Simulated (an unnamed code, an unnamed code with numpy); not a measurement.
**AcClO: doping and the phonons**

Aim: how do added electrons or holes change the phonons of AcClO?

Calculated with the unnamed code; DFT LDA, scalar-relativistic, plane waves, PAW.

This is a report of a sequence of runs, with most program output left out.

The database entry behind the starting cell is an old determination (1949), so it need not match the best structure at ambient conditions.

**1. The structure**

Symmetry: P4/nmm, No. 129, tetragonal system. Conventional cell: a = 4.250 Å, b = 4.250 Å, c = 7.080 Å, α = 90.00°, β = 90.00°, γ = 90.00°. Ac has 4 O at 2.48 Å and 6 Cl at 3.26 to 3.82 Å nearest. Nearest to Cl lie 6 Ac at 3.26 to 3.82 Å and 4 O at 3.32 Å. O has 4 Ac at 2.48 Å nearest. Farther neighbours and most contacts between anions are not listed.

Structure file:

```cif
data_structure
_symmetry_space_group_name_H-M 'P4/nmm:1'
_symmetry_Int_Tables_number 129
_cell_length_a 4.2500
_cell_length_b 4.2500
_cell_length_c 7.0800
_cell_angle_alpha 90.000
_cell_angle_beta 90.000
_cell_angle_gamma 90.000
_cell_volume 127.88
loop_
_atom_site_label
_atom_site_type_symbol
_atom_site_symmetry_multiplicity
_atom_site_Wyckoff_symbol
_atom_site_fract_x
_atom_site_fract_y
_atom_site_fract_z
_atom_site_occupancy
Ac1 Ac 2 c 0.00000 0.50000 0.18000 1
Cl1 Cl 2 c 0.00000 0.50000 0.64000 1
O1 O 2 a 0.00000 0.00000 0.00000 1
```

**2. Run at the given cell**

The cell keeps its given size, so that the results do not carry the functional's error in volume. The ions relax in it.

input.yaml reads:

```yaml
crystal:
  lattice:
    - [4.25, 0.0, 0.0]
    - [0.0, 4.25, 0.0]
    - [0.0, 0.0, 7.08]
  atoms:
    - { symbol: Ac, position: [0.0, 0.5, 0.18] }
    - { symbol: Ac, position: [0.5, 0.0, 0.82] }
    - { symbol: Cl, position: [0.0, 0.5, 0.64] }
    - { symbol: Cl, position: [0.5, 0.0, 0.36] }
    - { symbol: O, position: [0.0, 0.0, 0.0] }
    - { symbol: O, position: [0.5, 0.5, 0.0] }
kpoints:
  mp_grid: { grid: [6, 6, 4] }
hamiltonian:
  xc: lda
scf:
  occupations: { method: gaussian, width: 0.02 }
output:
  forces: true
  stress: true
  eigenvalues: true
  populations: true
  write_density: true
  write_potential: true
  elf: true
  volumetric_format: npy
relax:
  adjacent_minimum: "off"
  f_tol: 0.001
  max_steps: 60
```

The run is started by

```bash
dft run input.yaml --threads 4 --pin off --max-ram 9216MiB --backend cpu --events-out ev --progress --plain --runs-dir out
```

Elapsed: 23 s, on 4 threads of Arm Neoverse V2, shared host; peak memory 0.83 GiB.

Step by step:

| step | energy less that of the first step (eV) | largest force component (eV/Å) |
| --- | --- | --- |
| 1 | 0.0000 | 0.5443 |
| 2 | 0.1285 | 1.6487 |
| 3 | -0.0245 | 0.0576 |
| 4 | -0.0253 | 0.0266 |
| 5 | -0.0256 | 0.0007 |
| 6 | -0.0256 | 0.0007 |

Relaxation step 2 was tried and not accepted.

Forces are held to the 16 operations that the run works with; a distortion that breaks them can't arise in this run.

The atoms that moved most (Å):

| atom | dx | dy | dz | length |
| --- | --- | --- | --- | --- |
| Cl4 | 0.000 | 0.000 | 0.049 | 0.049 |
| Cl3 | 0.000 | 0.000 | -0.049 | 0.049 |
| Ac1 | 0.000 | 0.000 | -0.027 | 0.027 |
| Ac2 | 0.000 | 0.000 | 0.027 | 0.027 |

The relaxed structure:

```xyz
6
Lattice="4.2500 0.0000 0.0000 0.0000 4.2500 0.0000 0.0000 0.0000 7.0800" Properties=species:S:1:pos:R:3 pbc="T T T"
Ac    0.0000    2.1250    1.2472
Ac    2.1250    0.0000    5.8328
Cl    0.0000    2.1250    4.4820
Cl    2.1250    0.0000    2.5980
O     0.0000    0.0000    0.0000
O     2.1250    2.1250    0.0000
```

Numbers from this step:

| Quantity | Value |
| --- | --- |
| free energy | -34565.4221 eV |
| pressure | -3.972 GPa |
| energy per atom | -5760.9037 eV |
| volume per atom | 21.31 Å³/atom |
| VBM k | 0.1667, 0.1667, 0 |
| CBM k | 0, 0, 0 |
| gap on the ground-state mesh | 4.330 eV |
| direct gap on the ground-state mesh | 4.330 eV |

ELF in the ac plane at fractional y = 0.000, with atoms of Ac and Cl and O within 0.2 Å of it. It is the smooth field of the valence electrons, not physical close to the nuclei.

Ten even steps from '0' (0.00) to '9' (0.88), each cell a mean:
```
68842678742597
98635776763379
86337521376247
42157400167313
10167400167410
00158754577400
00037777776200
00013566642000
00000122110000
00001222210000
00014678763100
00148999997300
00379999998620
01489975899730
01589953799730
00489987899620
00158999997410
00025889874100
22101356521012
76410011100256
98741000002589
78861000003798
37951234312796
```
Columns run along a (4.2 Å), rows up along c (7.1 Å). Atoms in or near the plane, at fractional coordinates: Ac at (0.50, 0.82), Cl at (0.50, 0.37), O at (0.00, 0.00).

Valence density in the ac plane at fractional y = 0.000, with atoms of Ac and Cl and O within 0.2 Å of it. It is the smooth field of the valence electrons, not physical close to the nuclei.

Ten steps, logarithmic in the rise over the least value, from '_' (0 e/Å³) to '@' (22 e/Å³), each cell a mean:
```
##**==::::::------::::::++**
++==--::--==++++++--::::--==
::::::::==**%%%%##++--::::::
......::==##%%@@%%**==::....
__....::==##%%%%%%++--::..__
____..::--++**##**==--..____
______..::--======--::..____
________..::::..::....______
__________....__....________
__________....::....________
________....::::::....______
______....::------::..______
______..::========--::..____
____....--====--====::..____
____..::--==--::====--..____
____....--==========::..____
______..::--====--::....____
______....::::::::....______
....____............____....
::::....______________....::
==--::..____________....::--
**++--::..__..........::==**
##**==::....::::......--++##
```
Columns run along a (4.2 Å), rows up along c (7.1 Å). Atoms in or near the plane, at fractional coordinates: Ac at (0.50, 0.82), Cl at (0.50, 0.37), O at (0.00, 0.00).

Electrostatic potential energy in the ac plane at fractional y = 0.000, with atoms of Ac and Cl and O within 0.2 Å of it. With pseudopotentials it is smooth inside the atoms' cores, unlike the true potential.

Ten even steps from '_' (-92 eV) to '@' (15 eV), each cell a mean:
```
++**%%@@%%%%######%%@@@@##++
##%%@@@@%%++::..--**%%@@@@##
@@@@@@%%**....--__--##@@@@@@
@@@@@@%%++__**@@--..**%%@@@@
@@@@@@%%**__--##..::##%%@@@@
@@@@@@%%##--____..++##@@@@@@
@@@@@@@@%%##++==**##%%@@@@@@
@@@@@@@@@@%%%%%%%%%%@@@@@@@@
@@@@@@@@@@@@@@@@@@@@@@@@@@@@
@@@@@@@@@@@@@@@@@@@@@@@@@@@@
@@@@@@@@@@@@@@@@@@@@@@@@@@@@
@@@@@@@@@@@@%%%%%%@@@@@@@@@@
@@@@@@@@@@##**++**%%@@@@@@@@
@@@@@@@@%%**====++##@@@@@@@@
@@@@@@@@%%++======**@@@@@@@@
@@@@@@@@%%**++==++##@@@@@@@@
@@@@@@@@@@%%######@@@@@@@@@@
@@@@@@@@@@@@@@@@@@@@@@@@@@@@
@@@@@@@@@@@@@@@@@@@@@@@@@@@@
@@@@@@@@@@@@@@@@@@@@@@@@@@@@
%%@@@@@@@@@@@@@@@@@@@@@@@@%%
++**@@@@@@@@@@@@@@@@@@@@%%**
==++%%@@@@@@@@@@@@@@@@@@##++
```
Columns run along a (4.2 Å; values clipped at the 3rd and 97th percentile), rows up along c (7.1 Å). Atoms in or near the plane, at fractional coordinates: Ac at (0.50, 0.82), Cl at (0.50, 0.37), O at (0.00, 0.00).

**3. Self-consistent run, charge -0.24 e/cell**

A single point: the atoms stay put, and the electrons are solved self-consistently.

input.yaml reads:

```yaml
crystal:
  lattice:
    - [4.25, 0.0, 0.0]
    - [0.0, 4.25, 0.0]
    - [0.0, 0.0, 7.08]
  atoms:
    - { symbol: Ac, position: [0.0, 0.5, 0.1761645529] }
    - { symbol: Ac, position: [0.5, 0.0, 0.8238354471] }
    - { symbol: Cl, position: [0.0, 0.5, 0.6330510233] }
    - { symbol: Cl, position: [0.5, 0.0, 0.3669489767] }
    - { symbol: O, position: [0.0, 0.0, 0.0] }
    - { symbol: O, position: [0.5, 0.5, 0.0] }
total_charge: -0.24
kpoints:
  mp_grid: { grid: [8, 8, 6] }
hamiltonian:
  xc: lda
scf:
  occupations: { method: fermi_dirac, width: 0.026 }
  n_extra_bands: 12
output:
  forces: true
  stress: true
  eigenvalues: true
  populations: true
```

Elapsed: 12 s, on 4 threads; peak memory 0.97 GiB; 47 s of CPU time.

This step gave:

```
free energy             : -34562.1566 eV
energy at zero smearing : -34562.1560 eV
smearing term TS        : 0.001249 eV
energy per atom         : -5760.3593 eV
```

Force by atom:

| atom | x (eV/Å) | y (eV/Å) | z (eV/Å) | size |
| --- | --- | --- | --- | --- |
| Ac1 | 0.000 | 0.000 | 0.358 | 0.358 |
| Ac2 | 0.000 | 0.000 | -0.358 | 0.358 |
| Cl3 | 0.000 | 0.000 | 0.025 | 0.025 |
| Cl4 | 0.000 | 0.000 | -0.025 | 0.025 |
| O5 | 0.000 | 0.000 | 0.000 | 0.000 |
| O6 | 0.000 | 0.000 | 0.000 | 0.000 |

The largest force, 0.36 eV/Å, shows that the atoms would still move at this level, mesh and basis.

**4. Phonons, charge -0.24 e/cell**

Phonons follow from the second derivative of the energy, found here by linear response.

input.yaml: that of step 3 with these lines changed.

```diff
@@ -21,5 +21,4 @@
 output:
-  forces: true
-  stress: true
   eigenvalues: true
-  populations: true
+phonons:
+  method: dfpt
```

The job ended after 2.3 min (4 threads; peak memory 3.2 GiB).

Numbers from this step:

| Quantity | Value |
| --- | --- |
| point group | 4/mmm |

**5. Ground state, charge -0.06 e/cell**

input.yaml: that of step 4 with these lines changed.

```diff
@@ -12,3 +12,3 @@
     - { symbol: O, position: [0.5, 0.5, 0.0] }
-total_charge: -0.24
+total_charge: -0.06
 kpoints:
@@ -21,4 +21,5 @@
 output:
+  forces: true
+  stress: true
   eigenvalues: true
-phonons:
-  method: dfpt
+  populations: true
```

Elapsed: 12 s, on 4 threads; peak memory 0.97 GiB; 46 s of CPU time.

**6. Phonons, charge -0.06 e/cell**

input.yaml: that of step 5 with these lines changed.

```diff
@@ -21,5 +21,4 @@
 output:
-  forces: true
-  stress: true
   eigenvalues: true
-  populations: true
+phonons:
+  method: dfpt
```

Elapsed: 2.4 min, on 4 threads; peak memory 3.2 GiB; 9.3 min of CPU time.

**7. Ground state, charge 0 e/cell**

input.yaml: that of step 6 with these lines changed.

```diff
@@ -12,3 +12,2 @@
     - { symbol: O, position: [0.5, 0.5, 0.0] }
-total_charge: -0.06
 kpoints:
@@ -21,4 +20,5 @@
 output:
+  forces: true
+  stress: true
   eigenvalues: true
-phonons:
-  method: dfpt
+  populations: true
```

The job ended after 11 s (4 threads; peak memory 0.95 GiB).

At this level the gap is 4.32 eV on the k-mesh of the self-consistent run, which can miss the band edges.

**8. Phonons, charge 0 e/cell**

input.yaml: that of step 7 with these lines changed.

```diff
@@ -20,5 +20,4 @@
 output:
-  forces: true
-  stress: true
   eigenvalues: true
-  populations: true
+phonons:
+  method: dfpt
```

It took 2.3 min on 4 threads; peak memory 3.1 GiB.

**9. Ground state, charge 0.06 e/cell**

input.yaml: that of step 8 with these lines changed.

```diff
@@ -12,2 +12,3 @@
     - { symbol: O, position: [0.5, 0.5, 0.0] }
+total_charge: 0.06
 kpoints:
@@ -20,4 +21,5 @@
 output:
+  forces: true
+  stress: true
   eigenvalues: true
-phonons:
-  method: dfpt
+  populations: true
```

Wall time 12 s (4 threads); peak memory 0.96 GiB; 45 s of CPU time.

**10. Phonons, charge 0.06 e/cell**

input.yaml: that of step 9 with these lines changed.

```diff
@@ -21,5 +21,4 @@
 output:
-  forces: true
-  stress: true
   eigenvalues: true
-  populations: true
+phonons:
+  method: dfpt
```

The job ended after 2.4 min (4 threads; peak memory 3.1 GiB; 9.2 min of CPU time).

**11. Self-consistent run, charge 0.24 e/cell**

input.yaml: that of step 10 with these lines changed.

```diff
@@ -12,3 +12,3 @@
     - { symbol: O, position: [0.5, 0.5, 0.0] }
-total_charge: 0.06
+total_charge: 0.24
 kpoints:
@@ -21,4 +21,5 @@
 output:
+  forces: true
+  stress: true
   eigenvalues: true
-phonons:
-  method: dfpt
+  populations: true
```

Wall time 12 s (4 threads); peak memory 0.97 GiB; 46 s of CPU time.

**12. Phonons, charge 0.24 e/cell**

input.yaml: that of step 11 with these lines changed.

```diff
@@ -21,5 +21,4 @@
 output:
-  forces: true
-  stress: true
   eigenvalues: true
-  populations: true
+phonons:
+  method: dfpt
```

It took 2.4 min on 4 threads; peak memory 3.2 GiB.

**13. The series**

This step: DFT LDA, scalar-relativistic, plane waves, PAW (unnamed code with numpy post-processing).

At the cell of the ground state; adiabatic phonons, no LO-TO term. Series, by row:

| cell charge x on a uniform background (positive: holes) (e/cell) | carriers (cm^-3) | pressure change (GPa) | gap between the band sets (eV) | Fermi level - valence top (eV) | largest force component (eV/Å) | highest Γ mode (cm⁻¹) | lowest optical Γ mode (cm⁻¹) | lowest mode off Γ (cm⁻¹) |
| --- | --- | --- | --- | --- | --- | --- | --- | --- |
| -0.24 | 1.88e21 | -1.053 | 4.358 | 5.226 | 0.3584 | 391.2 | 93.3 | - |
| -0.06 | 4.69e20 | -0.344 | 4.332 | 4.71 | 0.1074 | 422.5 | 94.4 | - |
| 0 | 0 | 0 | 4.321 | - | 7.00e-4 | 434.8 | 94.7 | - |
| 0.06 | 4.69e20 | 0.369 | 4.385 | 0.0224 | 0.1165 | 432.1 | 95.2 | - |
| 0.24 | 1.88e21 | 1.424 | 4.529 | -0.0545 | 0.4078 | 422.1 | 96.4 | - |

Frequency against cell charge x on a uniform background (positive: holes):

| cell charge x on a uniform background (positive: holes) (e/cell) | highest Γ mode (cm⁻¹) | lowest optical Γ mode (cm⁻¹) |
| --- | --- | --- |
| -0.240 | 391 | 93.3 |
| -0.060 | 422 | 94.4 |
| 0.000 | 435 | 94.7 |
| 0.060 | 432 | 95.2 |
| 0.240 | 422 | 96.4 |

**14. What came out**

| Property | Result |
| --- | --- |
| cell charge x on a uniform background (positive: holes) (e/cell), first and last | -0.24 and 0.24 |
| pressure change (GPa), first and last | -1.053 and 1.424 |
| gap between the band sets (eV), first and last | 4.358 and 4.529 |
| Fermi level - valence top (eV), first and last | 5.226 and -0.0545 |
| largest force component (eV/Å), first and last | 0.3584 and 0.4078 |
| highest Γ mode (cm⁻¹), first and last | 391.2 and 422.1 |
| lowest optical Γ mode (cm⁻¹), first and last | 93.3 and 96.4 |

**Reading.** With electrons at 1.9e21 cm⁻³ the highest zone-centre frequency falls by 10.0 %. With holes at 1.9e21 cm⁻³ the highest zone-centre frequency falls by 2.9 %. The highest zone-centre frequency goes from 435 to 422 cm⁻¹ at the last point. Frequencies are ranked by size, not followed by pattern, so where modes cross a single mode can soften far more than these figures show. In the members of the series only the zone centre was solved for the phonons. The ions stay at the places of the neutral crystal. The added charge is neutralised by a uniform background, so no dopant atoms are present, and the pressure of such a cell depends on that convention. Spin–orbit coupling is left out, which can shift and split bands of the heavier elements.

[Launcher and loader lines and one remark on files are left out of these logs.]

[Logs are printed without paths, hosts, clocks, repeated set-up lines and the standing remarks that a program may print on its own settings, such as how far it seeks lower states.]

[Hosts, paths, dates, database ids (printed as entryN), source tags and the programs' standing remarks are cut or masked in the printed files.]
